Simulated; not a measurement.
# TePtSe (model structure): what the settings do to the optical spectrum

Aim: to see which settings the spectrum of TePtSe (model structure) depends on, and what each costs. The structure is a model built here, which may or may not match a known phase.

Method: DFT, PBE, plane-wave PAW, default files, scalar-relativistic, independent-particle optical response without local fields.

### 1. The structure

The cell holds 3 atoms: 1 Pt, 1 Te and 1 Se. Its edges and angles: a = 3.852 Å, b = 3.852 Å, c = 28.796 Å, α = 90.0°, β = 90.0°, γ = 120.0°. The Te of the upper face replaced by Se in a single layer of Te2Pt. Vacuum lies along c. The height across the vacuum is the one that the program set for its solve, not the one typed.

### 2. Relaxation

Spectra hang on bond lengths, so the cell is first brought to its minimum.

This step: DFT, PBE, plane-wave PAW, default files, scalar-relativistic, relaxation.

The input, input.yaml:

```yaml
crystal:
  lattice:
    - [3.85232524, 0.0, 0.0]
    - [-1.92616262, 3.33621152, 0.0]
    - [0.0, 0.0, 18.6005]
  atoms:
    - { symbol: Pt, position: [0.33333333, 0.66666667, 0.5] }
    - { symbol: Te, position: [0.66666667, 0.33333333, 0.43284462] }
    - { symbol: Se, position: [0.0, 0.0, 0.56715538] }
  periodic: [true, true, false]
kpoints:
  mp_grid: { grid: [8, 8, 1] }
scf:
  occupations: { method: fermi_dirac, width: 0.05 }
hamiltonian:
  xc: pbe
  pseudopotentials: { kind: paw }
output:
  forces: true
  stress: true
relax:
  f_tol: 0.02
  max_steps: 50
  cell: {}
```

Run with:

```
> dft run input.yaml --threads 4 --pin off --max-ram 8192MiB --backend cpu --events-out ev --progress --plain --runs-dir out
```

Numbers of over 12 decimals in the logs are rounded to 6 here.

Log:

```text
[...]
F+E_penalty+E_count = -24973.10939101 eV   max|allowed force component| = 4.149e-3 eV/Å   (the final SCF, on the basis selected at the relaxed cell)
  cell:  # Å, volume = 377.8493 Å³
    - [3.892460, 1.4852859394972103e-18, 0]
    - [-1.946230, 3.370969, 0]
    - [0, 0, 28.796495]
  atoms:
    - { symbol: Pt, position: [0.333333, 0.666667, 0.324341] }
    - { symbol: Te, position: [0.666667, 0.333333, 0.275463] }
    - { symbol: Se, position: [2.2805697084690296e-18, 0, 0.369090] }
[key lines of the parts left out:]
SCF converged after 8 iterations
Free energy (F): -24973.109391 eV
Fermi energy:    -4.743969 eV
P = ½ c Tr σ = 0.0114 N/m
```

Wall time 11 s (4 threads of Intel Xeon 6975P-C (Granite Rapids), shared host); peak memory 0.74 GiB; 38 s of CPU time.

With the open boundary the program solves in a cell lengthened to 28.8 Å along the normal; volumes below are of that cell.

The steps of the relaxation:

| step | energy less that of the first step (eV) | largest force component (eV/Å) | volume (Å³) |
| --- | --- | --- | --- |
| 1 | 0.0000 | 2.1355 | 370.10 |
| 2 | -0.1752 | 0.8360 | 375.55 |
| 3 | -0.2155 | 0.2525 | 374.99 |
| 4 | -0.2192 | 0.0183 | 375.43 |
| 5 | -0.2197 | 0.0338 | 377.24 |
| 6 | -0.2198 | 0.0041 | 377.85 |
| 7* | -0.2201 | 0.0041 | 377.85 |

Relaxation steps marked * repeat the geometry before them on a plane-wave basis chosen anew for their cell, so energy and pressure can jump there.

Forces are held to the 6 operations that the run works with; a distortion that breaks them can't arise in this run.

| cell as run | before | after | change |
| --- | --- | --- | --- |
| a (Å) | 3.852 | 3.892 | +1.0 % |
| b (Å) | 3.852 | 3.892 | +1.0 % |

The atoms that moved most (Å, along periodic axes as changes of fractional coordinates times the final cell, across vacuum about the mean position):

| atom | dx | dy | dz | length |
| --- | --- | --- | --- | --- |
| Te2 | 0.000 | 0.000 | -0.119 | 0.119 |
| Se3 | 0.000 | 0.000 | 0.079 | 0.079 |
| Pt1 | 0.000 | 0.000 | 0.040 | 0.040 |

The relaxed structure:

```xyz
3
Lattice="3.8925 0.0000 0.0000 -1.9462 3.3710 0.0000 0.0000 0.0000 28.7965" Properties=species:S:1:pos:R:3
Pt    0.0000    2.2473    9.3399
Te    1.9462    1.1237    7.9324
Se    0.0000    0.0000   10.6285
```

The relaxation ends with a largest force component of 0.0041 eV/Å.

### 3. Spectrum

With the density converged, the vertical transitions are summed over the zone.

This step: DFT, PBE, plane-wave PAW, default files, scalar-relativistic, independent-particle optical response without local fields.

The input, input.yaml:

```yaml
crystal:
  lattice:
    - [3.8924600384, 0.0, 0.0]
    - [-1.9462300192, 3.3709692764, 0.0]
    - [0.0, 0.0, 28.7964945828]
  atoms:
    - { symbol: Pt, position: [0.3333333333, 0.6666666667, 0.3243405876] }
    - { symbol: Te, position: [0.6666666667, 0.3333333333, 0.2754630999] }
    - { symbol: Se, position: [0.0, 0.0, 0.3690902839] }
  periodic: [true, true, false]
kpoints:
  mp_grid: { grid: [8, 8, 1] }
scf:
  occupations: { method: fixed }
hamiltonian:
  xc: pbe
  pseudopotentials: { kind: paw }
output:
  optics:
    e_range: [0, 12]
    de: 0.05
    sigma: 0.1
    nscf_kmesh: { grid: [15, 15, 1] }
    bands: { spectra_wanted_up_to: 12 }
```

Log:

```text
[...]
Crystal: 3 atoms, lattice volume = 377.849 Å³
Basis set: ecut = 420 eV, 7441 PW (Γ)
Bands: 30, of which v1, the nominal top of the filled ones, is band 25 counted from 1 (24 counted from 0)
[...]
k-points: 10 of 64 (time reversal used)
[...]
SCF 1 converged in 13 iterations: F = -24973.109382 eV  dr2 = 5.27e-12
[...]
SCF converged after 13 iterations
Free energy (F): -24973.109382 eV
[...]
Fermi energy:    -5.247972 eV
[...]
(head of the table of spectra)
# eps_inf(xx yy zz) = 5.640128 5.640128 2.798767
# eps_inf_bands = all
# eps_inf_summed_bands(xx yy zz) = 5.602814 5.602814 2.759583
# eps_inf_completed(xx yy zz) = 5.640128 5.640128 2.798767
# k_sum = mesh_cells
# eps2_relative_error = 0.0011
# eps_inf_relative_error = 0.0038
# f_sum_n_eff(xx yy zz) = 22.028189 22.028189 21.731505 of n_electrons = 50.000000
# f_sum_n_eff_momentum_only(xx yy zz) = 16.788766 16.788766 16.526094
# n_bands = 71
# n_bands_set_by = photon_energy
# valid_up_to_ev = 17.968198
# evaluated_top_ev = 118.250000
# all_electron_strengths = true
# band_completion = completed
# lanczos_steps = 9
# wanted_up_to_ev = 12.000000
# change_inside_cells = 0.0004 (estimated)
```

Wall time 33 s (4 threads); peak memory 1.5 GiB.

This step gave:

* static polarisability along x: 10.63 Å
* onset (0.5 % absorbance, or the direct gap if higher): 1.222 eV
* strongest absorbance peak: 5.610 eV
* peak absorbance: 20.01 %
* least direct gap on the mesh: 1.222 eV
* bands summed: 71
* spectra valid up to: 17.97 eV
* program's estimate of the k-sum error in Im epsilon: 0.11 %
* electrons in the f-sum: 22.03

The absorbance of the free sheet, E ∥ x or y has structure finer than the step of the table below, so its rows give means over 0.5 eV, whole bins alone (the curve runs from 0 to 12 eV). Peaks (eV: height): 1.50: 16.9, 2.60: 16.1, 5.60: 20.0, 10.95: 12.8.

Absorbance of the free sheet, E ∥ x or y against photon energy; means over each step:

| photon energy (eV) | absorbance of the free sheet, E ∥ x or y (%) |
| --- | --- |
| 0.5 | 0 |
| 1.0 | 1.62 |
| 1.5 | 14.5 |
| 2.0 | 12.1 |
| 2.5 | 13.0 |
| 3.0 | 10.3 |
| 3.5 | 9.22 |
| 4.0 | 6.51 |
| 4.5 | 6.07 |
| 5.0 | 9.87 |
| 5.5 | 17.2 |
| 6.0 | 14.5 |
| 6.5 | 11.0 |
| 7.0 | 5.59 |
| 7.5 | 5.31 |
| 8.0 | 5.02 |
| 8.5 | 5.70 |
| 9.0 | 7.83 |
| 9.5 | 7.06 |
| 10.0 | 8.61 |
| 10.5 | 9.91 |
| 11.0 | 10.5 |
| 11.5 | 9.38 |

### 4. Line width, 0.03 eV

Only the lines' width or shape changes, not the transitions.

Edit input.yaml of step 3 so:

```diff
@@ -21,3 +21,3 @@
     de: 0.05
-    sigma: 0.1
+    sigma: 0.03
     nscf_kmesh: { grid: [15, 15, 1] }
```

Log:

```text
[...]
Crystal: 3 atoms, lattice volume = 377.849 Å³
Basis set: ecut = 420 eV, 7441 PW (Γ)
Bands: 30, of which v1, the nominal top of the filled ones, is band 25 counted from 1 (24 counted from 0)
[...]
k-points: 10 of 64 (time reversal used)
[...]
SCF 1 converged in 13 iterations: F = -24973.109382 eV  dr2 = 5.27e-12
[...]
SCF converged after 13 iterations
Free energy (F): -24973.109382 eV
[...]
Fermi energy:    -5.247972 eV
[...]
(head of the table of spectra)
# eps_inf(xx yy zz) = 5.634211 5.634211 2.797975
# eps_inf_bands = all
# eps_inf_summed_bands(xx yy zz) = 5.596167 5.596167 2.758111
# eps_inf_completed(xx yy zz) = 5.634211 5.634211 2.797975
# k_sum = mesh_cells
# eps2_relative_error = 0.0008
# eps_inf_relative_error = 0.0038
# f_sum_n_eff(xx yy zz) = 21.907672 21.907672 21.602891 of n_electrons = 50.000000
# f_sum_n_eff_momentum_only(xx yy zz) = 16.726092 16.726092 16.457865
# n_bands = 70
# n_bands_set_by = photon_energy
# valid_up_to_ev = 18.002341
# evaluated_top_ev = 117.700000
# all_electron_strengths = true
# band_completion = completed
# lanczos_steps = 9
# wanted_up_to_ev = 12.000000
# change_inside_cells = 0.0004 (estimated)
```

Wall time 37 s (4 threads); peak memory 1.4 GiB; 2.3 min of CPU time.

This step gave:

```
static polarisability along x                       : 10.62 Å
strongest absorbance peak                           : 5.622 eV
peak absorbance                                     : 23.07 %
bands summed                                        : 70
spectra valid up to                                 : 18.00 eV
program's estimate of the k-sum error in Im epsilon : 0.08 %
electrons in the f-sum                              : 21.91
```

The absorbance of the free sheet has structure finer than the step of the table below, so its rows give means over 0.25 eV, whole bins alone (the curve runs from 0 to 12 eV). Peaks (eV: height): base run 1.500: 16.9, 2.600: 16.1, 5.600: 20.0, 10.950: 12.8; line width, 0.03 eV 1.500: 20.8, 2.550: 18.0, 3.550: 14.0, 5.600: 22.6, 10.350: 12.5, 10.950: 14.8, 11.350: 12.2.

The runs together. Absorbance of the free sheet against photon energy; means over each step:

| photon energy (eV) | base run (%) | line width, 0.03 eV (%) |
| --- | --- | --- |
| 0.75 | 0 | 0 |
| 1.00 | 0.402 | 0.0129 |
| 1.25 | 8.54 | 8.67 |
| 1.50 | 15.7 | 16.0 |
| 1.75 | 14.8 | 14.8 |
| 2.00 | 12.2 | 12.1 |
| 2.25 | 9.45 | 9.03 |
| 2.50 | 14.1 | 14.4 |
| 2.75 | 13.3 | 13.1 |
| 3.00 | 10.1 | 10.0 |
| 3.25 | 9.48 | 9.47 |
| 3.50 | 9.98 | 10.3 |
| 3.75 | 6.86 | 6.44 |
| 4.00 | 6.90 | 7.05 |
| 4.25 | 5.73 | 5.66 |
| 4.50 | 5.53 | 5.29 |
| 4.75 | 7.74 | 7.78 |
| 5.00 | 9.34 | 9.17 |
| 5.25 | 13.9 | 14.0 |
| 5.50 | 17.9 | 18.0 |
| 5.75 | 16.3 | 16.0 |
| 6.00 | 14.6 | 14.7 |
| 6.25 | 13.5 | 13.5 |
| 6.50 | 10.9 | 10.8 |
| 6.75 | 7.96 | 7.89 |
| 7.00 | 5.34 | 5.30 |
| 7.25 | 5.30 | 5.28 |
| 7.50 | 5.51 | 5.59 |
| 7.75 | 4.75 | 4.68 |
| 8.00 | 5.01 | 5.00 |
| 8.25 | 5.20 | 5.17 |
| 8.50 | 5.62 | 5.59 |
| 8.75 | 6.73 | 6.73 |
| 9.00 | 8.03 | 8.11 |
| 9.25 | 8.05 | 8.09 |
| 9.50 | 6.89 | 6.87 |
| 9.75 | 7.25 | 7.26 |
| 10.00 | 8.32 | 8.17 |
| 10.25 | 10.4 | 10.6 |
| 10.50 | 9.82 | 9.71 |
| 10.75 | 9.53 | 9.19 |
| 11.00 | 11.5 | 12.0 |
| 11.25 | 9.72 | 9.55 |
| 11.50 | 9.69 | 9.74 |
| 11.75 | 7.47 | 7.32 |

The static polarisability stays at 10.6 Å, the least direct gap stays at 1.22 eV, the onset stays at 1.22 eV and the strongest peak goes from 5.61 to 5.62 eV, at about the same cost.

### 5. Spin-orbit coupling

Does spin-orbit coupling matter here? It needs spinor wave functions, so it costs several times more.

This step: DFT, PBE, plane-wave PAW, default files, with spin-orbit coupling, independent-particle optical response without local fields.

Edit input.yaml of step 4 so:

```diff
@@ -16,3 +16,6 @@
   xc: pbe
-  pseudopotentials: { kind: paw }
+  pseudopotentials: { kind: paw_fr }
+magnetization:
+  noncollinear: true
+  spin_orbit: true
 output:
@@ -21,3 +24,3 @@
     de: 0.05
-    sigma: 0.03
+    sigma: 0.1
     nscf_kmesh: { grid: [15, 15, 1] }
```

Log:

```text
[...]
Crystal: 3 atoms, lattice volume = 377.849 Å³
Basis set: ecut = 420 eV, 7441 PW (Γ)
Bands: 60, of which v1, the nominal top of the filled ones, is band 50 counted from 1 (49 counted from 0)
[...]
k-points: 10 of 64 (time reversal used)
[...]
SCF 1 converged in 14 iterations: F = -25010.575537 eV  dr2 = 8.00e-12
[...]
SCF converged after 14 iterations
Magnetization: |M| = 0.0000 μB,  M = (+0.0000, +0.0000, +0.0000) μB
[...]
Free energy (F): -25010.575537 eV
[...]
Fermi energy:    -4.978775 eV
[...]
(head of the table of spectra)
# eps_inf(xx yy zz) = 5.657204 5.657204 2.766720
# eps_inf_bands = all
# eps_inf_summed_bands(xx yy zz) = 5.620332 5.620332 2.728036
# eps_inf_completed(xx yy zz) = 5.657204 5.657204 2.766720
# k_sum = mesh_cells
# eps2_relative_error = 0.0008
# eps_inf_relative_error = 0.0039
# f_sum_n_eff(xx yy zz) = 22.105499 22.105499 21.814059 of n_electrons = 50.000000
# f_sum_n_eff_momentum_only(xx yy zz) = 16.877617 16.877617 16.611405
# n_bands = 143
# n_bands_set_by = photon_energy
# valid_up_to_ev = 17.924311
# evaluated_top_ev = 118.150000
# all_electron_strengths = true
# band_completion = completed
# lanczos_steps = 8
# wanted_up_to_ev = 12.000000
# change_inside_cells = 0.0003 (estimated)
```

Elapsed: 4.3 min, on 4 threads; peak memory 3.8 GiB.

Numbers from this step:

* static polarisability along x: 10.67 Å
* onset (0.5 % absorbance, or the direct gap if higher): 1.068 eV
* strongest absorbance peak: 5.753 eV
* peak absorbance: 15.61 %
* least direct gap on the mesh: 1.068 eV
* bands summed: 143
* spectra valid up to: 17.92 eV
* electrons in the f-sum: 22.11

The absorbance of the free sheet has structure finer than the step of the table below, so its rows give means over 0.5 eV, whole bins alone (the curve runs from 0 to 12 eV). Peaks (eV: height): base run 1.50: 16.9, 2.60: 16.1, 5.60: 20.0, 10.95: 12.8; spin-orbit coupling 1.60: 13.3, 5.75: 15.6, 10.75: 11.2.

The runs together. Table of absorbance of the free sheet by photon energy; means over each step:

| photon energy (eV) | base run (%) | spin-orbit coupling (%) |
| --- | --- | --- |
| 0.5 | 0 | 0 |
| 1.0 | 1.62 | 3.21 |
| 1.5 | 14.5 | 12.5 |
| 2.0 | 12.1 | 11.6 |
| 2.5 | 13.0 | 11.8 |
| 3.0 | 10.3 | 10.9 |
| 3.5 | 9.22 | 10.0 |
| 4.0 | 6.51 | 7.34 |
| 4.5 | 6.07 | 7.27 |
| 5.0 | 9.87 | 11.2 |
| 5.5 | 17.2 | 14.9 |
| 6.0 | 14.5 | 13.8 |
| 6.5 | 11.0 | 10.9 |
| 7.0 | 5.59 | 6.93 |
| 7.5 | 5.31 | 5.94 |
| 8.0 | 5.02 | 5.50 |
| 8.5 | 5.70 | 6.27 |
| 9.0 | 7.83 | 7.79 |
| 9.5 | 7.06 | 7.39 |
| 10.0 | 8.61 | 8.37 |
| 10.5 | 9.91 | 10.0 |
| 11.0 | 10.5 | 9.54 |
| 11.5 | 9.38 | 8.81 |

The static polarisability goes from 10.6 to 10.7 Å, the least direct gap goes from 1.22 to 1.07 eV, the onset goes from 1.22 to 1.07 eV and the strongest peak goes from 5.61 to 5.75 eV, at 7.8 times the base run's time.

### 6. One more variant

In this try the input is made faulty on purpose, to show what that does.

This step: DFT, PBE, plane-wave PAW, default files, scalar-relativistic, independent-particle optical response without local fields.

input.yaml, the sections that differ from step 5:

```yaml
scf:
  occupations: { method: fixed }
  max_iter: 60
hamiltonian:
  xc: pbe
  pseudopotentials: { kind: paw }
output:
  optics:
    e_range: [0, 12]
    de: 0.05
    sigma: "0.1 ev"
    nscf_kmesh: { grid: [15, 15, 1] }
    bands: { spectra_wanted_up_to: 12 }
# crystal, kpoints: as in step 5
# magnetization: removed
```

Log:

```text
Error: YAML parse error: error: line 23 column 12: unknown unit factor `ev` — a unit is read by its exact case: `eV` is a unit here, `ev` is not
  --> <input>:23:12
   |
21 |     e_range: [0, 12]
22 |     de: 0.05
23 |     sigma: "0.1 ev"
   |            ^ unknown unit factor `ev` — a unit is read by its exact case: `eV` is a unit here, `ev` is not
24 |     nscf_kmesh: { grid: [15, 15, 1] }
25 |     bands: { spectra_wanted_up_to: 12 }
   |
```

It took 0.02 s on 4 threads; peak memory 0.03 GiB.

The run ended with an error.

The program's message: “Error: YAML parse error: error: line 23 column 12: unknown unit factor `ev` — a unit is read by its exact case: `eV` is a unit here, `ev` is not”

The change that led to it: output.optics.sigma = "0.1 ev".

The cure is to go back to the base run's input.

### 7. Scissors of 1 eV

A scissors shift moves all empty bands up rigidly, as a cheap stand-in for the quasiparticle correction.

Edit input.yaml of step 6 so:

```diff
@@ -14,3 +14,2 @@
   occupations: { method: fixed }
-  max_iter: 60
 hamiltonian:
@@ -22,3 +21,4 @@
     de: 0.05
-    sigma: "0.1 ev"
+    sigma: 0.1
+    scissors: 1.0
     nscf_kmesh: { grid: [15, 15, 1] }
```

Log:

```text
[...]
Crystal: 3 atoms, lattice volume = 377.849 Å³
Basis set: ecut = 420 eV, 7441 PW (Γ)
Bands: 30, of which v1, the nominal top of the filled ones, is band 25 counted from 1 (24 counted from 0)
[...]
k-points: 10 of 64 (time reversal used)
[...]
SCF 1 converged in 13 iterations: F = -24973.109382 eV  dr2 = 5.27e-12
[...]
SCF converged after 13 iterations
Free energy (F): -24973.109382 eV
[...]
Fermi energy:    -5.247972 eV
[...]
(head of the table of spectra)
# eps_inf(xx yy zz) = 4.191977 4.191977 2.433064
# eps_inf_bands = all
# eps_inf_summed_bands(xx yy zz) = 4.151006 4.151006 2.390350
# eps_inf_completed(xx yy zz) = 4.191977 4.191977 2.433064
# k_sum = mesh_cells
# eps2_relative_error = 0.0011
# eps_inf_relative_error = 0.0039
# f_sum_n_eff(xx yy zz) = 21.203463 21.203463 20.891679 of n_electrons = 50.000000
# f_sum_n_eff_momentum_only(xx yy zz) = 16.327210 16.327210 16.076858
# n_bands = 65
# n_bands_set_by = photon_energy
# valid_up_to_ev = 17.763455
# evaluated_top_ev = 118.600000
# all_electron_strengths = true
# band_completion = completed
# lanczos_steps = 9
# wanted_up_to_ev = 12.000000
# change_inside_cells = 0.0007 (estimated)
```

Wall time 33 s (4 threads); peak memory 1.4 GiB; 2.1 min of CPU time.

This step gave:

```
static polarisability along x                         : 7.315 Å
onset (0.5 % absorbance, or the direct gap if higher) : 2.222 eV
strongest absorbance peak                             : 2.517 eV
peak absorbance                                       : 24.98 %
least direct gap on the mesh                          : 2.222 eV
bands summed                                          : 65
spectra valid up to                                   : 17.76 eV
program's estimate of the k-sum error in Im epsilon   : 0.11 %
electrons in the f-sum                                : 21.20
```

[end of part 1 of 2]

[Logs are printed without paths, hosts, clocks, repeated set-up lines and the standing remarks that a program may print on its own settings, such as how far it seeks lower states.]

[Hosts, paths, dates, database ids (printed as entryN), source tags and the programs' standing remarks are cut or masked in the printed files.]
